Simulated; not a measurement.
# CaMoO4 (I4_1/a): the host for defect calculations, part 2 of 3

Aim: the runs on the perfect crystal CaMoO4 (I4_1/a) that a defect calculation needs first.

Plane-wave PAW DFT, PBEsol; relaxation of the host's cell and atoms; PAW set soft_1 (the session's first sound run).

So far: The structure; Host cell relaxation. The relaxed cell has a = 5.205, c = 11.305 Å (conventional setting).

**3. Dielectric tensors of the host**

The response to a uniform electric field gives the electronic dielectric tensor.

This step: plane-wave PAW DFPT, PBEsol; dielectric tensors, Born charges and zone-centre modes of the host; PAW set soft_1.

Input file eps/input.yaml:

```yaml
crystal:
  lattice:
    - [-2.6024847418, 2.6024847418, 5.6526356549]
    - [2.6024847418, -2.6024847418, 5.6526356549]
    - [2.6024847418, 2.6024847418, -5.6526356549]
  atoms:
    - { symbol: Ca, position: [0.5, 0.5, 0.0] }
    - { symbol: Ca, position: [0.25, 0.75, 0.5] }
    - { symbol: Mo, position: [0.0, 0.0, 0.0] }
    - { symbol: Mo, position: [0.75, 0.25, 0.5] }
    - { symbol: O, position: [0.1574655744, 0.7625894656, 0.0912296777] }
    - { symbol: O, position: [0.8162358967, 0.4074655744, 0.8948761088] }
    - { symbol: O, position: [0.5125894656, 0.9213597879, 0.1051238912] }
    - { symbol: O, position: [0.6713597879, 0.0662358967, 0.9087703223] }
    - { symbol: O, position: [0.0786402121, 0.1837641033, 0.5912296777] }
    - { symbol: O, position: [0.2374105344, 0.3286402121, 0.3948761088] }
    - { symbol: O, position: [0.5925344256, 0.4874105344, 0.4087703223] }
    - { symbol: O, position: [0.9337641033, 0.8425344256, 0.6051238912] }
basis:
  ecutwfc: 420
hamiltonian:
  xc: pbesol
  pseudopotentials: { kind: paw, paw: { folder: soft_1 }, xc_functional: pbe }
kpoints:
  mp_grid: { grid: [7, 7, 7] }
scf:
  occupations: { method: fixed }
  max_iter: 100
phonons:
  method: dfpt
  dielectric: true
  rigid_motions: translations
```

Launch:

```console
$ dft run input.yaml --threads 8 --pin off --max-ram 17899MiB --backend cpu --events-out ev --progress --plain --runs-dir out
```

Numbers of over 12 decimals in the logs are rounded to 6 here.

The log of the run:

```text
[...]
Crystal: 12 atoms, lattice volume = 153.140 Å³
Basis set: ecut = 420 eV, 3043 PW (Γ), exchange–correlation on 96×96×96 points (8 copies of the dense FFT grid, shifted against one another)
Bands: 60, of which v1, the nominal top of the filled ones, is band 48 counted from 1 (47 counted from 0)
Symmetry: 8 space group operations
k-points: 172 of 343 (irreducible under 1 space group operation, time reversal used)
[...]
SCF iter   1: F=—  HF=-17890.386832 eV  |F-HF|=—  |Δ(HF+E_count)|=         —  Δρ=1.17e-1  dr2=4.35e1  ethr=3.10e-3  ⟨swp⟩=6.7  Hψ=44775  notcnv=0  defer=1494
[...]
SCF iter  12: F=-17879.883952 eV  HF=-17879.883952 eV  |F-HF|=7.28e-12  |Δ(HF+E_count)|=  1.09e-10  Δρ=1.02e-7  dr2=1.49e-11  ethr=1.00e-12  ⟨swp⟩=16.5  Hψ=72516  notcnv=0
SCF 1 converged in 12 iterations: F = -17879.883952 eV  dr2 = 1.49e-11
[...]
NSCF: frozen V_eff on 11 k-points
DFPT response loops at Γ: preconditioner auto → Resta (q_TF=auto, 2.524 Å⁻¹)  ε∞=4.2 (no band partly filled); β = 1.00, the filter's whole step (`scf.mixing.beta` (0.50) is not read by the response loops at its default; [...]
SCF converged after 12 iterations
Free energy (F): -17879.883952 eV
[...]
Internal energy: -17879.883952 eV  (E = F + TS)
E sigma→0 (E₀):  -17879.883952 eV
Fermi energy:    7.088233 eV
[...]
--- Band table (eV; the first three rows and the last of 172) ---
[...]
[... further k-points left out ...]
--- Phonons (Γ-DFPT): 7 representative perturbations + reference, on 172 of 343 k-points (Σ response iterations 28) ---
  k mesh reduced under 1 symmetry operation, with k and −k counted as one. Each operation leaves every solved perturbation unchanged. A smaller set is not considered because the run solves the response to a homogeneous field
  ASR residual: 5.816e-5 → 0.000e0 eV/Å²; symmetrization residual: 6.142e-6 eV/Å²
  ASR residual per site (eV/Å²): 4.84e-5 4.84e-5 5.53e-5 5.53e-5 5.82e-5 5.82e-5 5.82e-5 5.82e-5 5.82e-5 5.82e-5 5.82e-5 5.82e-5
  Γ frequencies (cm⁻¹): 0.00 0.00 0.00 104.82 142.71 142.71 142.81 142.81 185.03 185.03 186.50 196.66 196.66 205.13 210.23 237.08 255.99 265.12 265.12 303.78 303.78 311.52 319.80 383.05 393.47 393.47 416.80 417.76 767.33 787.29 787.29 788.25 788.25 836.47 [...]
  ε∞ (high-frequency dielectric tensor):
        4.062352    -0.000001     0.000000
        0.000001     4.062352     0.000000
        0.000000     0.000000     4.109716
  ε⁰ (static dielectric tensor: ions relaxed, cell fixed):
       12.778434    -0.000001    -0.000000
        0.000001    12.778434    -0.000000
       -0.000000    -0.000000    10.320733
  ε⁰ − ε∞ (ionic part):
        8.716081    -0.000000    -0.000000
       -0.000000     8.716081    -0.000000
       -0.000000    -0.000000     6.211017
  softest optical mode at Γ: 104.82 cm⁻¹; the repairs (sum rule, projections) moved no ω² at Γ by more than (2.25 cm⁻¹)²
  Born effective charges Z* (e; rows j = field, columns β = displacement):
    site 0:
         3.02504   -0.18993   -0.00000
         0.18993    3.02504   -0.00000
        -0.00000   -0.00000    2.72625
    site 1:
         3.02504   -0.18993   -0.00000
         0.18993    3.02504   -0.00000
        -0.00000   -0.00000    2.72625
    site 2:
         4.37255    0.33298   -0.00000
        -0.33298    4.37255   -0.00000
        -0.00000   -0.00000    4.79642
    site 3:
         4.37255    0.33298   -0.00000
        -0.33298    4.37255   -0.00000
        -0.00000   -0.00000    4.79642
    site 4:
        -1.57115    0.70951   -0.65329
         0.78104   -2.12765    0.72440
        -0.51481    0.86726   -1.88067
    site 5:
        -2.12765   -0.78104    0.72440
        -0.70951   -1.57115    0.65329
         0.86726    0.51481   -1.88067
    site 6:
        -2.12765   -0.78104   -0.72440
        -0.70951   -1.57115   -0.65329
        -0.86726   -0.51481   -1.88067
    site 7:
        -1.57115    0.70951    0.65329
         0.78104   -2.12765   -0.72440
         0.51481   -0.86726   -1.88067
    site 8:
        -1.57115    0.70951    0.65329
         0.78104   -2.12765   -0.72440
         0.51481   -0.86726   -1.88067
    site 9:
        -2.12765   -0.78104   -0.72440
        -0.70951   -1.57115   -0.65329
        -0.86726   -0.51481   -1.88067
    site 10:
        -1.57115    0.70951   -0.65329
[...]
site 11:
[...]
Z* charge neutrality: 2.520e-6 e pre-enforcement
  k-mesh period / interband length: 36.4 Å / 1.15 Å = 31.61 at k = (0.0000, 0.0000, 0.0000), direct gap 3.378 eV — 14 or more, which is no proof of convergence
  optical modes at Γ without the LO–TO term, one row a degenerate level:
      ω (cm⁻¹)  modes    IR ((D/Å)²/amu)
[...]
optical modes at Γ + LO–TO along q̂ = [1.0000, 0.0000, 0.0000]:
      ω (cm⁻¹)  modes    IR ((D/Å)²/amu)
[...]
optical modes at Γ + LO–TO along q̂ = [0.0000, 1.0000, 0.0000]:
      ω (cm⁻¹)  modes    IR ((D/Å)²/amu)
[...]
optical modes at Γ + LO–TO along q̂ = [0.0000, 0.0000, 1.0000]:
      ω (cm⁻¹)  modes    IR ((D/Å)²/amu)
[...]
311.52      1             0.0000
        319.80      1             0.0000
        383.05      1             0.0000
        393.47      2             0.0000
        417.76      1             0.0000
        431.20      1             3.4716
        787.29      2            99.3418
        788.25      2             0.0000
        836.47      1             0.0000
        875.36      1             0.0000
        877.77      1             0.0000
        884.08      1            61.3897
```

The job ended after 9.1 min (8 threads of Arm Neoverse V1, shared host; peak memory 6.1 GiB).

Electronic dielectric tensor:

```
4.06 0.00 0.00
0.00 4.06 0.00
0.00 0.00 4.11
```

Static dielectric tensor:

```
12.78  0.00  0.00
 0.00 12.78  0.00
 0.00  0.00 10.32
```

The principal values of the electronic dielectric tensor are 4.06, 4.06 and 4.11. The principal values of the static dielectric tensor are 10.32, 12.78 and 12.78.

**4. Defect free supercell relaxed in its symmetry**

This cell, the one that will hold the defects, is built from the relaxed host. Its coarser k-points can move the atoms a little, so it is relaxed from the symmetric sites, as the reference for the test of stability.

This step: plane-wave PAW DFT, PBEsol; relaxation of the defect-free supercell in its symmetry; PAW set soft_1.

System of this step: CaMoO4 (I4_1/a). The cell holds 48 atoms: 8 Ca, 8 Mo and 32 O. Cell: a = 7.361 Å, b = 7.361 Å, c = 11.305 Å, α = 90.0°, β = 90.0°, γ = 90.0°.

Input file pristine.symmetric/input.yaml:

```yaml
crystal:
  lattice:
    - [5.2049694837, 5.2049694837, 0.0]
    - [-5.2049694837, 5.2049694837, 0.0]
    - [0.0, 0.0, 11.3052713097]
  atoms:
    - { symbol: Ca, position: [0.0, 0.0, 0.5] }
    - { symbol: Ca, position: [0.0, 0.5, 0.0] }
    - { symbol: Ca, position: [0.5, 0.0, 0.0] }
    - { symbol: Ca, position: [0.5, 0.5, 0.5] }
    - { symbol: Ca, position: [0.25, 0.25, 0.75] }
    - { symbol: Ca, position: [0.25, 0.75, 0.25] }
    - { symbol: Ca, position: [0.75, 0.25, 0.25] }
    - { symbol: Ca, position: [0.75, 0.75, 0.75] }
    - { symbol: Mo, position: [0.0, 0.0, 0.0] }
    - { symbol: Mo, position: [0.0, 0.5, 0.5] }
    - { symbol: Mo, position: [0.5, 0.0, 0.5] }
    - { symbol: Mo, position: [0.5, 0.5, 0.0] }
    - { symbol: Mo, position: [0.25, 0.25, 0.25] }
    - { symbol: Mo, position: [0.25, 0.75, 0.75] }
    - { symbol: Mo, position: [0.75, 0.25, 0.75] }
    - { symbol: Mo, position: [0.75, 0.75, 0.25] }
    - { symbol: O, position: [0.0456148389, 0.1974380544, 0.9144126812] }
    - { symbol: O, position: [0.0456148389, 0.6974380544, 0.4144126812] }
    - { symbol: O, position: [0.5456148389, 0.1974380544, 0.4144126812] }
    - { symbol: O, position: [0.5456148389, 0.6974380544, 0.9144126812] }
    - { symbol: O, position: [0.4474380544, 0.2043851611, 0.1644126812] }
    - { symbol: O, position: [0.4474380544, 0.7043851611, 0.6644126812] }
    - { symbol: O, position: [0.9474380544, 0.2043851611, 0.6644126812] }
    - { symbol: O, position: [0.9474380544, 0.7043851611, 0.1644126812] }
    - { symbol: O, position: [0.0525619456, 0.2956148389, 0.1644126812] }
    - { symbol: O, position: [0.0525619456, 0.7956148389, 0.6644126812] }
    - { symbol: O, position: [0.5525619456, 0.2956148389, 0.6644126812] }
    - { symbol: O, position: [0.5525619456, 0.7956148389, 0.1644126812] }
    - { symbol: O, position: [0.4543851611, 0.3025619456, 0.9144126812] }
    - { symbol: O, position: [0.4543851611, 0.8025619456, 0.4144126812] }
    - { symbol: O, position: [0.9543851611, 0.3025619456, 0.4144126812] }
    - { symbol: O, position: [0.9543851611, 0.8025619456, 0.9144126812] }
    - { symbol: O, position: [0.2956148389, 0.4474380544, 0.3355873188] }
    - { symbol: O, position: [0.2956148389, 0.9474380544, 0.8355873188] }
    - { symbol: O, position: [0.7956148389, 0.4474380544, 0.8355873188] }
    - { symbol: O, position: [0.7956148389, 0.9474380544, 0.3355873188] }
    - { symbol: O, position: [0.1974380544, 0.4543851611, 0.5855873188] }
    - { symbol: O, position: [0.1974380544, 0.9543851611, 0.0855873188] }
    - { symbol: O, position: [0.6974380544, 0.4543851611, 0.0855873188] }
    - { symbol: O, position: [0.6974380544, 0.9543851611, 0.5855873188] }
    - { symbol: O, position: [0.2043851611, 0.0525619456, 0.3355873188] }
    - { symbol: O, position: [0.2043851611, 0.5525619456, 0.8355873188] }
    - { symbol: O, position: [0.7043851611, 0.0525619456, 0.8355873188] }
    - { symbol: O, position: [0.7043851611, 0.5525619456, 0.3355873188] }
    - { symbol: O, position: [0.3025619456, 0.0456148389, 0.5855873188] }
    - { symbol: O, position: [0.3025619456, 0.5456148389, 0.0855873188] }
    - { symbol: O, position: [0.8025619456, 0.0456148389, 0.0855873188] }
    - { symbol: O, position: [0.8025619456, 0.5456148389, 0.5855873188] }
basis:
  ecutwfc: 420
  xc_grid: 2
hamiltonian:
  xc: pbesol
  pseudopotentials: { kind: paw, paw: { folder: soft_1 }, xc_functional: pbe }
kpoints:
  mp_grid: { grid: [1, 1, 1] }
scf:
  occupations: { method: fermi_dirac, width: 0.01 }
  max_iter: 100
  lower_state_search: "off"
output:
  forces: true
relax:
  f_tol: 0.015
  max_steps: 60
  escape_saddle: false
checkpoint:
  write: "../pristine.symmetric.run"
  compress: false
  write_wavefunctions: false
  write_every: 100000
```

The log of the run:

```text
[...]
Crystal: 48 atoms, lattice volume = 612.558 Å³
Basis set: ecut = 420 eV, 12013 PW (Γ), exchange–correlation on 100×100×160 points (8 copies of the dense FFT grid, shifted against one another)
Bands: 240, of which v1, the nominal top of the filled ones, is band 192 counted from 1 (191 counted from 0)
Symmetry: 32 space group operations
[...]
k-points: 1
[...]
SCF iter   1: F=—  HF=-71560.861758 eV  |F-HF|=—  |Δ(HF+E_count)|=         —  Δρ=1.18e-1  dr2=1.75e2  ethr=3.10e-3  ⟨swp⟩=8.0  Hψ=1108  notcnv=0  defer=13
[...]
SCF iter   8: F=-71518.737057 eV  HF=-71518.737054 eV  |F-HF|=3.46e-6  |Δ(HF+E_count)|=   7.27e-5  Δρ=2.26e-5  dr2=2.97e-6  ethr=1.46e-9  ⟨swp⟩=4.0  Hψ=756  notcnv=0
SCF 1 converged in 8 iterations: F = -71518.737057 eV  dr2 = 2.97e-6
[...]
relax step   1: F+E_penalty+E_count = -71518.73705749 eV  Δ(F+E_penalty+E_count) = +0.000e0 eV  max|allowed force component| = 3.191e-2 eV/Å  Δτ_max = 0.0000 Å  (8 SCF iters, dr2 threshold 5.63e-6 eV, accepted)
[...]
relax step   2: F+E_penalty+E_count = -71518.74201981 eV  Δ(F+E_penalty+E_count) = -4.962e-3 eV  max|allowed force component| = 3.142e-2 eV/Å  Δτ_max = 0.0145 Å  (6 SCF iters, accepted)
SCF iter   1: F=—  HF=-71518.745119 eV  |F-HF|=—  |Δ(HF+E_count)|=         —  Δρ=2.59e-4  dr2=2.90e-4  ethr=7.14e-7  ⟨swp⟩=6.0  Hψ=572  notcnv=0  defer=38
[...]
SCF iter   6: F=-71518.743025 eV  HF=-71518.743025 eV  |F-HF|=4.86e-9  |Δ(HF+E_count)|=   8.89e-8  Δρ=8.81e-7  dr2=4.32e-9  ethr=2.60e-11  ⟨swp⟩=3.0  Hψ=627  notcnv=0
SCF 3 converged in 6 iterations: F = -71518.743025 eV  dr2 = 4.32e-9
relax step   3: F+E_penalty+E_count = -71518.74302547 eV  Δ(F+E_penalty+E_count) = -1.006e-3 eV  max|allowed force component| = 2.866e-3 eV/Å  Δτ_max = 0.0034 Å  (6 SCF iters, accepted)
SCF converged after 6 iterations
Free energy (F): -71518.743025 eV
[...]
Internal energy: -71518.743025 eV  (E = F + TS)
E sigma→0 (E₀):  -71518.743025 eV
Fermi energy:    8.789360 eV
[...]
--- Forces (eV/Å), atoms counted from 1 ---
  atom   1  Ca    -0.00000000     0.00000000     0.00000000
  atom   2  Ca    -0.00000000     0.00000000    -0.00000000
  atom   3  Ca    -0.00000000     0.00000000     0.00000000
  atom   4  Ca    -0.00000000     0.00000000    -0.00000000
  atom   5  Ca    -0.00000000     0.00000000     0.00000000
  atom   6  Ca    -0.00000000     0.00000000     0.00000000
  atom   7  Ca    -0.00000000     0.00000000     0.00000000
  atom   8  Ca    -0.00000000     0.00000000    -0.00000000
  atom   9  Mo    -0.00000000     0.00000000     0.00000000
  atom  10  Mo     0.00000000     0.00000000     0.00000000
  atom  11  Mo     0.00000000     0.00000000    -0.00000000
  atom  12  Mo     0.00000000     0.00000000    -0.00000000
  atom  13  Mo     0.00000000     0.00000000     0.00000000
  atom  14  Mo     0.00000000     0.00000000    -0.00000000
  atom  15  Mo     0.00000000     0.00000000    -0.00000000
  atom  16  Mo    -0.00000000     0.00000000    -0.00000000
  atom  17  O      0.00286555    -0.00285516    -0.00230594
  atom  18  O      0.00286555    -0.00285516    -0.00230594
  atom  19  O      0.00286555    -0.00285516    -0.00230594
  atom  20  O      0.00286555    -0.00285516    -0.00230594
  atom  21  O     -0.00285516    -0.00286555    -0.00230594
  atom  22  O     -0.00285516    -0.00286555    -0.00230594
  atom  23  O     -0.00285516    -0.00286555    -0.00230594
  atom  24  O     -0.00285516    -0.00286555    -0.00230594
  atom  25  O      0.00285516     0.00286555    -0.00230594
  atom  26  O      0.00285516     0.00286555    -0.00230594
  atom  27  O      0.00285516     0.00286555    -0.00230594
  atom  28  O      0.00285516     0.00286555    -0.00230594
  atom  29  O     -0.00286555     0.00285516    -0.00230594
  atom  30  O     -0.00286555     0.00285516    -0.00230594
  atom  31  O     -0.00286555     0.00285516    -0.00230594
  atom  32  O     -0.00286555     0.00285516    -0.00230594
  atom  33  O      0.00286555    -0.00285516     0.00230594
  atom  34  O      0.00286555    -0.00285516     0.00230594
  atom  35  O      0.00286555    -0.00285516     0.00230594
  atom  36  O      0.00286555    -0.00285516     0.00230594
  atom  37  O     -0.00285516    -0.00286555     0.00230594
  atom  38  O     -0.00285516    -0.00286555     0.00230594
  atom  39  O     -0.00285516    -0.00286555     0.00230594
  atom  40  O     -0.00285516    -0.00286555     0.00230594
  atom  41  O     -0.00286555     0.00285516     0.00230594
  atom  42  O     -0.00286555     0.00285516     0.00230594
  atom  43  O     -0.00286555     0.00285516     0.00230594
  atom  44  O     -0.00286555     0.00285516     0.00230594
  atom  45  O      0.00285516     0.00286555     0.00230594
  atom  46  O      0.00285516     0.00286555     0.00230594
  atom  47  O      0.00285516     0.00286555     0.00230594
  atom  48  O      0.00285516     0.00286555     0.00230594
  max |Σ_I F_I| component: 9.97e-18 eV/Å
--- Relaxed structure (3 steps of the walk, 3 accepted, 0 SCFs on fresh bases) ---
  F+E_penalty+E_count = -71518.74302547 eV   max|allowed force component| = 2.866e-3 eV/Å
  atoms:
    - { symbol: Ca, position: [1.323581497626327e-19, 0, 0.5] }
    - { symbol: Ca, position: [0.0, 0.5, 0] }
    - { symbol: Ca, position: [0.5, 0.0, 0] }
    - { symbol: Ca, position: [0.5, 0.5, 0.5] }
    - { symbol: Ca, position: [0.25, 0.25, 0.750000] }
    - { symbol: Ca, position: [0.250000, 0.75, 0.25] }
    - { symbol: Ca, position: [0.75, 0.250000, 0.25] }
    - { symbol: Ca, position: [0.750000, 0.750000, 0.750000] }
    - { symbol: Mo, position: [1.323581497626327e-19, 0, 0] }
    - { symbol: Mo, position: [0.0, 0.5, 0.5] }
    - { symbol: Mo, position: [0.5, 0.0, 0.5] }
    - { symbol: Mo, position: [0.5, 0.5, 0] }
    - { symbol: Mo, position: [0.25, 0.25, 0.25] }
    - { symbol: Mo, position: [0.250000, 0.75, 0.750000] }
    - { symbol: Mo, position: [0.75, 0.250000, 0.750000] }
    - { symbol: Mo, position: [0.750000, 0.750000, 0.25] }
    - { symbol: O, position: [0.047078, 0.197155, 0.914642] }
    - { symbol: O, position: [0.047078, 0.697155, 0.414642] }
    - { symbol: O, position: [0.547078, 0.197155, 0.414642] }
    - { symbol: O, position: [0.547078, 0.697155, 0.914642] }
    - { symbol: O, position: [0.447155, 0.202922, 0.164642] }
    - { symbol: O, position: [0.447155, 0.702922, 0.664642] }
    - { symbol: O, position: [0.947155, 0.202922, 0.664642] }
    - { symbol: O, position: [0.947155, 0.702922, 0.164642] }
    - { symbol: O, position: [0.052845, 0.297078, 0.164642] }
    - { symbol: O, position: [0.052845, 0.797078, 0.664642] }
    - { symbol: O, position: [0.552845, 0.297078, 0.664642] }
    - { symbol: O, position: [0.552845, 0.797078, 0.164642] }
    - { symbol: O, position: [0.452922, 0.302845, 0.914642] }
    - { symbol: O, position: [0.452922, 0.802845, 0.414642] }
    - { symbol: O, position: [0.952922, 0.302845, 0.414642] }
    - { symbol: O, position: [0.952922, 0.802845, 0.914642] }
    - { symbol: O, position: [0.297078, 0.447155, 0.335358] }
    - { symbol: O, position: [0.297078, 0.947155, 0.835358] }
    - { symbol: O, position: [0.797078, 0.447155, 0.835358] }
    - { symbol: O, position: [0.797078, 0.947155, 0.335358] }
    - { symbol: O, position: [0.197155, 0.452922, 0.585358] }
    - { symbol: O, position: [0.197155, 0.952922, 0.085358] }
    - { symbol: O, position: [0.697155, 0.452922, 0.085358] }
    - { symbol: O, position: [0.697155, 0.952922, 0.585358] }
    - { symbol: O, position: [0.202922, 0.052845, 0.335358] }
    - { symbol: O, position: [0.202922, 0.552845, 0.835358] }
    - { symbol: O, position: [0.702922, 0.052845, 0.835358] }
    - { symbol: O, position: [0.702922, 0.552845, 0.335358] }
    - { symbol: O, position: [0.302845, 0.047078, 0.585358] }
    - { symbol: O, position: [0.302845, 0.547078, 0.085358] }
    - { symbol: O, position: [0.802845, 0.047078, 0.085358] }
    - { symbol: O, position: [0.802845, 0.547078, 0.585358] }
```

The job ended after 5.7 s (8 threads; peak memory 0.81 GiB; 37 s of CPU time).

Relaxation path:

| step | energy less that of the first step (eV) | largest force component (eV/Å) |
| --- | --- | --- |
| 1 | 0.0000 | 0.0319 |
| 2 | -0.0050 | 0.0314 |
| 3 | -0.0060 | 0.0029 |

Forces are held to the 32 operations that the run works with; a distortion that breaks them can't arise in this run.

The atoms that moved most (Å):

| atom | dx | dy | dz | length |
| --- | --- | --- | --- | --- |
| O32 | -0.009 | -0.006 | 0.003 | 0.011 |
| O31 | -0.009 | -0.006 | 0.003 | 0.011 |
| O44 | -0.009 | -0.006 | -0.003 | 0.011 |
| O30 | -0.009 | -0.006 | 0.003 | 0.011 |
| O22 | 0.006 | -0.009 | 0.003 | 0.011 |
| O40 | 0.006 | -0.009 | -0.003 | 0.011 |
| O38 | 0.006 | -0.009 | -0.003 | 0.011 |
| O27 | -0.006 | 0.009 | 0.003 | 0.011 |

(Continued in part 3 of 3.)

[Logs are printed without paths, hosts, clocks, repeated set-up lines and the standing remarks that a program may print on its own settings, such as how far it seeks lower states.]

[Hosts, paths, dates, database ids (printed as entryN), source tags and the programs' standing remarks are cut or masked in the printed files.]

[Runs of the host that timed out are not shown.]

[For some hosts the program warned that the k-mesh of the response run may be too coarse for force constants and the static dielectric constant; such warnings are not always shown.]
